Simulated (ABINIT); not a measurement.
## MoS2 (P6_3/mmc): G0W0 in ABINIT against the k mesh

How does the gap of MoS2 (P6_3/mmc) converge in the k mesh?

Program: ABINIT 10.8.3. Level of theory: PBE and many-body steps on it, plane waves. Results are calculated unless marked as measured.

The database entry behind the starting cell differs from later determinations by our own check (about 0.3 % long), so it need not match the best structure at ambient conditions.

### Step 1. The starting structure

The structure is hexagonal, space group P6_3/mmc (No. 194). Conventional cell: a = 3.169 Å, b = 3.169 Å, c = 12.324 Å, α = 90.00°, β = 90.00°, γ = 120.00°. Nearest to Mo lie 6 S at 2.41 Å. Nearest to S lie 3 Mo at 2.41 Å. Farther neighbours and most contacts between anions are not listed.

Coordinates:

```cif
data_structure
_symmetry_space_group_name_H-M 'P6_3/mmc'
_symmetry_Int_Tables_number 194
_cell_length_a 3.1690
_cell_length_b 3.1690
_cell_length_c 12.3240
_cell_angle_alpha 90.000
_cell_angle_beta 90.000
_cell_angle_gamma 120.000
_cell_volume 107.18
loop_
_atom_site_label
_atom_site_type_symbol
_atom_site_symmetry_multiplicity
_atom_site_Wyckoff_symbol
_atom_site_fract_x
_atom_site_fract_y
_atom_site_fract_z
_atom_site_occupancy
Mo1 Mo 2 c 0.33333 0.66667 0.25000 1
S1 S 4 f 0.33333 0.66667 0.62300 1
```

The cell and positions come from the Crystallography Open Database and are kept as given unless a step says otherwise.

### Step 2. Empty states on the mesh, 6×6×1 mesh, 379 bands

This step: ABINIT 10.8.3; DFT, PBE, plane waves, norm-conserving pseudopotentials.

The sums over transitions need many empty states on a uniform mesh; this step solves for them.

Contents of run.abi:

```
acell 3*1.0 Angstrom
rprim 
  3.169000000004 -0.000000000001 0.000000000000
  -1.584500000001 2.744434504597 0.000000000000
  0.000000000000 0.000000000000 12.324000000000
ntypat 2
znucl 42 16
natom 6
typat 1 1 2 2 2 2
xred 
  0.333333333333 0.666666666667 0.250000000000
  0.666666666667 0.333333333333 0.750000000000
  0.333333333333 0.666666666667 0.623000000000
  0.666666666667 0.333333333333 0.123000000000
  0.333333333333 0.666666666667 0.877000000000
  0.666666666667 0.333333333333 0.377000000000
pp_dirpath "pseudos"
pseudos "Mo.upf, S.upf"
ecut 36
ngkpt 6 6 1
nshiftk 1
shiftk 0 0 0
kptopt 1
chksymbreak 0
iscf -2
irdden 1
istwfk *1
nband 379
nbdbuf 34
tolwfr 1e-09
nstep 60
prtvol 0
indata_prefix "in"
outdata_prefix "out"
tmpdata_prefix "tmp"
```

Launch:

```sh
> OMP_NUM_THREADS=1 mpirun -n 8 abinit run.abi > log
```

Numbers of over 12 decimals in the logs are rounded to 6 here.

The log of the run:

```text
.Version 10.8.3 of ABINIT. v10.8.2 released Aug 2026.

 Symmetries : space group P6_3/m m c (#194); Bravais hP (primitive hexag.)
[... echo of the input left out ...]
== DATASET  1 ==================================================================
-   mpi_nproc: 8, omp_nthreads: 1 (-1 if OMP is not activated)
-    --> not optimal distribution: autoparal keyword recommended in input file <--

--- !DatasetInfo
iteration_state: {dtset: 1, }
dimensions: {natom: 6, nkpt: 7, mband: 379, nsppol: 1, nspinor: 1, nspden: 1, mpw: 7481, }
cutoff_energies: {ecut:  36.0, pawecutdg:  -1.0, }
[...]
4.45254    4.45717    4.45717    4.45878    4.45878    4.48523    4.51729    4.56759
   4.56764    4.58388    4.58416    4.60252    4.60321    4.61416    4.61603    4.64232
   4.64375    4.64981    4.66214
 prteigrs : prtvol=0 or 1, do not print more k-points.

== END DATASET(S) ==============================================================
================================================================================

 -outvars: echo values of variables after computation  --------
            nband         379
             nkpt           7
          spgroup         194
 [... the other variables as echoed above ...]

 Calculation completed.
```

The job ended after 3.5 min (8 MPI ranks of Arm Neoverse V1, shared host; peak memory 0.93 GiB; 28 min of CPU time).

Numbers from this step:

```
gap                                                           : 0.8887 eV
k of the valence top                                          : 0, 0, 0
k of the conduction bottom                                    : 0.1667, 0.1667, 0
least direct gap                                              : 1.654 eV
k points computed                                             : 7
lowest point of the top converged band, above the valence top : 105.6077 eV
```

On this mesh the gap is 0.889 eV.

The density comes from a self-consistent run that is not shown.

### Step 3. Empty states on the mesh, 3×3×1 mesh, 116 bands

run.abi, as its differences from that of step 2:

```diff
@@ -19,3 +19,3 @@
 ecut 36
-ngkpt 6 6 1
+ngkpt 3 3 1
 nshiftk 1
@@ -27,4 +27,4 @@
 istwfk *1
-nband 379
-nbdbuf 34
+nband 116
+nbdbuf 10
 tolwfr 1e-09
```

The log of the run:

```text
.Version 10.8.3 of ABINIT. v10.8.2 released Aug 2026.

 Symmetries : space group P6_3/m m c (#194); Bravais hP (primitive hexag.)
[... echo of the input left out ...]
== DATASET  1 ==================================================================
-   mpi_nproc: 8, omp_nthreads: 1 (-1 if OMP is not activated)
-    --> not optimal distribution: autoparal keyword recommended in input file <--

--- !DatasetInfo
iteration_state: {dtset: 1, }
dimensions: {natom: 6, nkpt: 3, mband: 116, nsppol: 1, nspinor: 1, nspden: 1, mpw: 7476, }
cutoff_energies: {ecut:  36.0, pawecutdg:  -1.0, }
[...]
1.58536    1.59054    1.59666    1.61447    1.61447    1.61766    1.61766    1.65662
   1.65675    1.67831    1.69809    1.69809    1.70997    1.74976    1.74976    1.81118
   1.84363    1.84369    1.84641    1.84838
 prteigrs : prtvol=0 or 1, do not print more k-points.

== END DATASET(S) ==============================================================
================================================================================

 -outvars: echo values of variables after computation  --------
            nband         116
             nkpt           3
          spgroup         194
 [... the other variables as echoed above ...]

 Calculation completed.
```

The job ended after 31 s (8 MPI ranks; peak memory 0.63 GiB).

This step gave:

* gap: 1.052 eV
* k of the valence top: 0, 0, 0
* k of the conduction bottom: 0.3333, 0.3333, 0
* least direct gap: 1.654 eV
* k points computed: 3
* lowest point of the top converged band, above the valence top: 37.23 eV

On this mesh the gap is 1.052 eV.

### Step 4. Empty states on the mesh, 6×6×2 mesh, 116 bands

run.abi, as its differences from that of step 3:

```diff
@@ -19,3 +19,3 @@
 ecut 36
-ngkpt 3 3 1
+ngkpt 6 6 2
 nshiftk 1
```

The log of the run:

```text
.Version 10.8.3 of ABINIT. v10.8.2 released Aug 2026.

 Symmetries : space group P6_3/m m c (#194); Bravais hP (primitive hexag.)
[... echo of the input left out ...]
== DATASET  1 ==================================================================
-   mpi_nproc: 8, omp_nthreads: 1 (-1 if OMP is not activated)

--- !DatasetInfo
iteration_state: {dtset: 1, }
dimensions: {natom: 6, nkpt: 14, mband: 116, nsppol: 1, nspinor: 1, nspden: 1, mpw: 7490, }
cutoff_energies: {ecut:  36.0, pawecutdg:  -1.0, }
[...]
1.58536    1.59054    1.59666    1.61447    1.61447    1.61766    1.61766    1.65662
   1.65675    1.67831    1.69809    1.69809    1.70997    1.74976    1.74976    1.81118
   1.84363    1.84369    1.84641    1.84838
 prteigrs : prtvol=0 or 1, do not print more k-points.

== END DATASET(S) ==============================================================
================================================================================

 -outvars: echo values of variables after computation  --------
            nband         116
             nkpt          14
          spgroup         194
 [... the other variables as echoed above ...]

 Calculation completed.
```

Wall time 61 s (8 MPI ranks); peak memory 0.83 GiB; 8.2 min of CPU time.

This step gave:

| Quantity | Value |
| --- | --- |
| gap | 0.8887 eV |
| k of the valence top | 0, 0, 0 |
| k of the conduction bottom | 0.1667, 0.1667, 0 |
| least direct gap | 1.654 eV |
| k points computed | 14 |
| lowest point of the top converged band, above the valence top | 36.64 eV |

On this mesh the gap is 0.889 eV.

### Step 5. Screening, 3×3×1 mesh, 106 bands, screening to 130.6 eV

The RPA dielectric matrix is built and inverted for each q.

This step: RPA screening on PBE, plane waves, norm-conserving pseudopotentials.

run.abi, as its differences from that of step 4:

```diff
@@ -19,3 +19,3 @@
 ecut 36
-ngkpt 6 6 2
+ngkpt 3 3 1
 nshiftk 1
@@ -24,10 +24,11 @@
 chksymbreak 0
-iscf -2
-irdden 1
 istwfk *1
-nband 116
-nbdbuf 10
-tolwfr 1e-09
-nstep 60
-prtvol 0
+occopt 1
+irdwfk 1
+optdriver 3
+nband 106
+ecuteps 4.8
+inclvkb 2
+awtr 1
+symchi 1
 indata_prefix "in"
```

The log of the run:

```text
.Version 10.8.3 of ABINIT. v10.8.2 released Aug 2026.

 Symmetries : space group P6_3/m m c (#194); Bravais hP (primitive hexag.)
[... echo of the input left out ...]
== DATASET  1 ==================================================================
-   mpi_nproc: 8, omp_nthreads: 1 (-1 if OMP is not activated)

--- !DatasetInfo
iteration_state: {dtset: 1, }
dimensions: {natom: 6, nkpt: 3, mband: 106, nsppol: 1, nspinor: 1, nspden: 1, mpw: 7476, }
cutoff_energies: {ecut:  36.0, pawecutdg:  -1.0, }
electrons: {nelect:   5.20000000E+01, charge:   0.00000000E+00, occopt:   1.00000000E+00, tsmear:   1.00000000E-02, }

 SCREENING: Calculation of the susceptibility and dielectric matrices

 Based on a program developped by R.W. Godby, V. Olevano, G. Onida, and L. Reining.
 Incorporated in ABINIT by V. Olevano, G.-M. Rignanese, and M. Torrent.
.Using double precision arithmetic ; gwpc =  8

[... cell and pseudopotentials left out ...]
--------------------------------------------------------------------------------

 ==== K-mesh for the wavefunctions ====
 Number of points in the irreducible wedge :     3
[... list of points left out ...]
 Together with 24 symmetry operations and time-reversal symmetry
 yields     9 points in the full Brillouin Zone.

 ==== Q-mesh for the screening function ====
 Number of points in the irreducible wedge :     3
[... list of points left out ...]
 Together with 24 symmetry operations and time-reversal symmetry
 yields     9 points in the full Brillouin Zone.

 setmesh: FFT mesh size selected  =    20x   20x   90
          total number of points  =        36000

 vcoul_init : cutoff-mode = AUXILIARY_FUNCTION
 q-points for optical limit:   1
     1)      0.000010    0.000020    0.000030

- screening: taking advantage of time-reversal symmetry
- Maximum band index for partially occupied states nbvw = 26
- Remaining bands to be divided among processors   nbcw = 80
- Number of bands treated by each node ~10

 Number of electrons calculated from density =   52.0000; Expected =   52.0000
 average of density, n =  0.071892
 r_s =    1.4919
 omega_plasma =   25.8640 [eV]

 calculating chi0 at frequencies [eV] :
  1    0.000000E+00    0.000000E+00
  2    0.000000E+00    2.586399E+01

--------------------------------------------------------------------------------
  q-point number  1        q = ( 0.000000, 0.000000, 0.000000) [r.l.u.]
--------------------------------------------------------------------------------
[... chi0 elements left out ...]
 For q-point:  0.000010 0.000020 0.000030
  dielectric constant =  17.2616
  dielectric constant without local fields =  19.5360

  Average fulfillment of the sum rule on Im[epsilon] for q-point    1 :     69.41  [%]
[... wings left out ...]
  q-point number  2        q = ( 0.333333, 0.000000, 0.000000) [r.l.u.]
--------------------------------------------------------------------------------
[... chi0 elements left out ...]
  Average fulfillment of the sum rule on Im[epsilon] for q-point    2 :     64.74  [%]

 [... 1 further q-points ...]
```

Elapsed: 13 s, on 8 MPI ranks; peak memory 1.6 GiB.

Numbers from this step:

```yaml
eps_infinity_with_local_fields_on_this_mesh_along_the_program_s_q_direction: 17.26
the_same_without_local_fields: 19.54
plasma_frequency: 25.86 eV
plane_waves_in_the_screening_matrix: 341
```

Local fields lower ε∞ by 12 %. On a Γ-centred mesh this coarse the value itself is usually too large, while a short band sum pulls it down.

### Step 6. 3×3×1

This step: G0W0 on PBE, plane waves, norm-conserving pseudopotentials.

run.abi, as its differences from that of step 5:

```diff
@@ -27,8 +27,17 @@
 irdwfk 1
-optdriver 3
+optdriver 4
 nband 106
+gwcalctyp 0
+ecutsigx 36
+symsigma 1
+nkptgw 2
+kptgw 
+  0.0000000000 0.0000000000 0.0000000000
+  0.3333333333 0.3333333333 0.0000000000
+bdgw 
+  25 28
+  25 28
 ecuteps 4.8
-inclvkb 2
-awtr 1
-symchi 1
+irdscr 1
+ppmodel 1
 indata_prefix "in"
```

The log of the run:

```text
.Version 10.8.3 of ABINIT. v10.8.2 released Aug 2026.

 Symmetries : space group P6_3/m m c (#194); Bravais hP (primitive hexag.)
[... echo of the input left out ...]
== DATASET  1 ==================================================================
-   mpi_nproc: 8, omp_nthreads: 1 (-1 if OMP is not activated)

--- !DatasetInfo
iteration_state: {dtset: 1, }
dimensions: {natom: 6, nkpt: 3, mband: 106, nsppol: 1, nspinor: 1, nspden: 1, mpw: 7476, }
cutoff_energies: {ecut:  36.0, pawecutdg:  -1.0, }
electrons: {nelect:   5.20000000E+01, charge:   0.00000000E+00, occopt:   1.00000000E+00, tsmear:   1.00000000E-02, }

 SIGMA: Calculation of the GW corrections

 Based on a program developped by R.W. Godby, V. Olevano, G. Onida, and L. Reining.
 Incorporated in ABINIT by V. Olevano, G.-M. Rignanese, and M. Torrent.
.Using double precision arithmetic ; gwpc =  8

[... cell and pseudopotentials left out ...]
--------------------------------------------------------------------------------

 ==== K-mesh for the wavefunctions ====
 Number of points in the irreducible wedge :     3
[... list of points left out ...]
 Together with 24 symmetry operations and time-reversal symmetry
 yields     9 points in the full Brillouin Zone.

 ==== Q-mesh for screening function ====
 Number of points in the irreducible wedge :     3
[... list of points left out ...]
 Together with 24 symmetry operations and time-reversal symmetry
 yields     9 points in the full Brillouin Zone.

 vcoul_init : cutoff-mode = AUXILIARY_FUNCTION
 q-points for optical limit:   1
     1)      0.000010    0.000020    0.000030
 setmesh: FFT mesh size selected  =    32x   32x  128
          total number of points  =       131072

 Number of electrons calculated from density =   52.0000; Expected =   52.0000
 average of density, n =  0.071892
 r_s =    1.4919
 omega_plasma =   25.8640 [eV]

 === KS Band Gaps ===
  >>>> For spin  1
   Minimum direct gap =   1.6539 [eV], located at k-point      :   0.3333  0.3333  0.0000
   Fundamental gap    =   1.0518 [eV], Top of valence bands at :   0.0000  0.0000  0.0000
                                       Bottom of conduction at :   0.3333  0.3333  0.0000
 SIGMA fundamental parameters:
 PLASMON POLE MODEL  1
 number of plane-waves for SigmaX                 7437
 number of plane-waves for SigmaC and W            341
 number of plane-waves for wavefunctions          7437
 number of bands                                   106
 number of independent spin polarizations            1
 number of spinorial components                      1
 number of k-points in IBZ                           3
 number of q-points in IBZ                           3
 number of symmetry operations                      24
 number of k-points in BZ                            9
 number of q-points in BZ                            9
 number of frequencies for dSigma/dE                 9
 frequency step for dSigma/dE [eV]                0.25
 number of omega for Sigma on real axis              0
 max omega for Sigma on real axis  [eV]           0.00
 zcut for avoiding poles [eV]                     0.10

 EPSILON^-1 parameters (SCR file):
 dimension of the eps^-1 matrix on file            341
 dimension of the eps^-1 matrix used               341
 number of plane-waves for wavefunctions          7437
 number of bands                                   106
 number of q-points in IBZ                           3
 number of frequencies                               2
 number of real frequencies                          1
 number of imag frequencies                          1

 matrix elements of self-energy operator (all in [eV])

 Perturbative Calculation

--- !SelfEnergy_ee
iteration_state: {dtset: 1, }
kpoint     : [   0.000,    0.000,    0.000, ]
spin       : 1
KS_gap     :    2.100
QP_gap     :    2.582
Delta_QP_KS:    0.482
data: !SigmaeeData |
     Band     E0 <VxcDFT>   SigX SigC(E0)      Z dSigC/dE  Sig(E)    E-E0       E
       25   7.290 -15.395 -16.765   1.762   0.777  -0.287 -15.090   0.305   7.595
       26   8.434 -16.370 -17.413   1.566   0.773  -0.293 -15.965   0.404   8.839
       27  10.534 -15.683 -10.950  -3.593   0.778  -0.286 -14.796   0.887  11.421
       28  10.534 -15.683 -10.950  -3.593   0.778  -0.286 -14.796   0.887  11.421

--- !SelfEnergy_ee
iteration_state: {dtset: 1, }
kpoint     : [   0.333,    0.333,    0.000, ]
spin       : 1
KS_gap     :    1.654
QP_gap     :    2.319
Delta_QP_KS:    0.665
data: !SigmaeeData |
     Band     E0 <VxcDFT>   SigX SigC(E0)      Z dSigC/dE  Sig(E)    E-E0       E
       25   7.670 -16.196 -17.477   1.789   0.776  -0.289 -15.802   0.394   8.065
       26   7.832 -16.549 -17.783   1.789   0.775  -0.291 -16.119   0.430   8.262
       27   9.486 -17.601 -12.714  -3.469   0.772  -0.295 -16.506   1.095  10.581
       28   9.486 -17.601 -12.714  -3.469   0.772  -0.295 -16.506   1.095  10.581

== END DATASET(S) ==============================================================
================================================================================

 -outvars: echo values of variables after computation  --------
           etotal      0.0000000000E+00
            nband         106
             nkpt           3
          spgroup         194
 [... the other variables as echoed above ...]

 Calculation completed.
```

It took 7 s on 8 MPI ranks; peak memory 1.2 GiB; 55 s of CPU time.

Numbers from this step:

- G0W0 gap on the points computed: 1.742 eV
- starting gap on the mesh: 1.052 eV
- k of the valence top: 0, 0, 0
- k of the conduction bottom: 0.3333, 0.3333, 0
- Z at the valence top: 0.773
- Z at the conduction bottom: 0.772
- least direct G0W0 gap on the computed points: 2.319 eV

(Part 1 of 2 ends here.)

[Paths, hosts, dates, memory and timing lines, banners, echoed tables and standing remarks are left out of the program output.]

[Logs are printed without paths, hosts, clocks, repeated set-up lines and the standing remarks that a program may print on its own settings, such as how far it seeks lower states.]

[Runs of the session that timed out or met a known fault of the program may be left out.]

[Hosts, paths, dates, database ids (printed as entryN), source tags and the programs' standing remarks are cut or masked in the printed files.]

[G0W0 gaps are taken among the corrected bands and points alone; a level outside them can change the order at an edge.]

[Where the unnamed code stands beside ABINIT at settings called matched, ABINIT's density can come from a denser mesh and the files from another edition; pairs whose starting gaps differed by over 0.03 eV were left out, so agreement reads better than it is.]
